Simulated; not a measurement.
# MoP (P-6m2): vibrational entropy S against temperature, fitted and tested on a withheld row

System: MoP (P-6m2), 1 Mo and 1 P in the cell. Cell as run: a = 3.206, b = 3.206, c = 3.174 Å, angles 90.0, 90.0, 120.0°, 2 atoms. From the study “Lattice dynamics of MoP (P-6m2)”.

Method: DFT PBEsol, scalar-relativistic, plane waves, PAW. Settings shared by all rows: cutoff 420 eV, 15×15×12 k-mesh, 3×3×4 q-mesh, Methfessel-Paxton occupations, smearing width 0.15 eV. The phonon runs are without spin polarisation, although the cell has an odd electron count. These are harmonic frequencies at zero temperature: anharmonic shifts, linewidths and thermal expansion are left out.

Harmonic thermodynamic functions per atom, from the density of states. Interpolated from a 3×3×4 q mesh.

The table, with one value held back:

| temperature (K) | vibrational entropy S (J/mol-atom/K) |
| --- | --- |
| 0 | 0.00 |
| 50 | 0.65 |
| 100 | 3.95 |
| 200 | 12.93 |
| 300 | 20.77 |
| 400 | ? |
| 500 | 32.19 |
| 600 | 36.49 |
| 700 | 40.19 |
| 800 | 43.43 |
| 900 | 46.30 |
| 1000 | 48.88 |

Q: Choose a law, fit it, and give the withheld vibrational entropy S (temperature = 400 K).

**Law.** At high temperature the harmonic entropy is S = 3R [ln(T/θ₀) + 1] + b/T², with kθ₀ the geometric mean of ħω, so S − 3R ln T is a straight line in 1/T² (3R = 24.943 J/(mol K), T in K). Only rows from 300 K up are used. In symbols, S − 3R ln T = c0 + c1 (10⁴/T²), with vibrational entropy S in J/mol-atom/K.

**Fit.** Least squares on 7 rows: the means are 0.0338953 for 10⁴/T² and -122.96 for S − 3R ln T; the sums about the means are Sxx = 0.00758787 and Sxy = 0.143911. So c1 = Sxy/Sxx = 18.9659 and c0 = -122.96 − c1 × 0.0338953 = -123.602.

| temperature (K) | 10⁴/T² | S − 3R ln T | computed | fit | computed − fit |
| --- | --- | --- | --- | --- | --- |
| 300 | 0.11111 | -121.5017 | 20.77 | 20.777 | -0.007 |
| 500 | 0.04 | -122.8235 | 32.19 | 32.170 | 0.020 |
| 600 | 0.027778 | -123.0712 | 36.49 | 36.486 | 0.004 |
| 700 | 0.020408 | -123.2162 | 40.19 | 40.191 | -0.001 |
| 800 | 0.015625 | -123.3069 | 43.43 | 43.431 | -0.001 |
| 900 | 0.012346 | -123.3749 | 46.30 | 46.307 | -0.007 |
| 1000 | 0.01 | -123.4229 | 48.88 | 48.891 | -0.011 |

The intercept is 3R (1 − ln θ₀), so θ₀ = exp(1 − c0/3R) = 386 K, or 268 cm⁻¹.

**Prediction.** At temperature = 400 K, 10⁴/T² = 0.0625, the fit gives S − 3R ln T = -122.4166, so the law predicts 27.031 J/mol-atom/K. The computed value is 27.05 J/mol-atom/K, 0.019 above the prediction (0.1 % of it). The row lies between fitted rows, so this is an interpolation.

Measured cost: 2.8 min on 4 threads of Intel Xeon Platinum 8488C (Sapphire Rapids), shared host (DFPT phonons, PBEsol, MoP, 2 atoms, k-mesh 15×15×12, cutoff 420 eV, q-mesh 3×3×4).

[Hosts, paths, dates, database ids (printed as entryN), source tags and the programs' standing remarks are cut or masked in the printed files.]
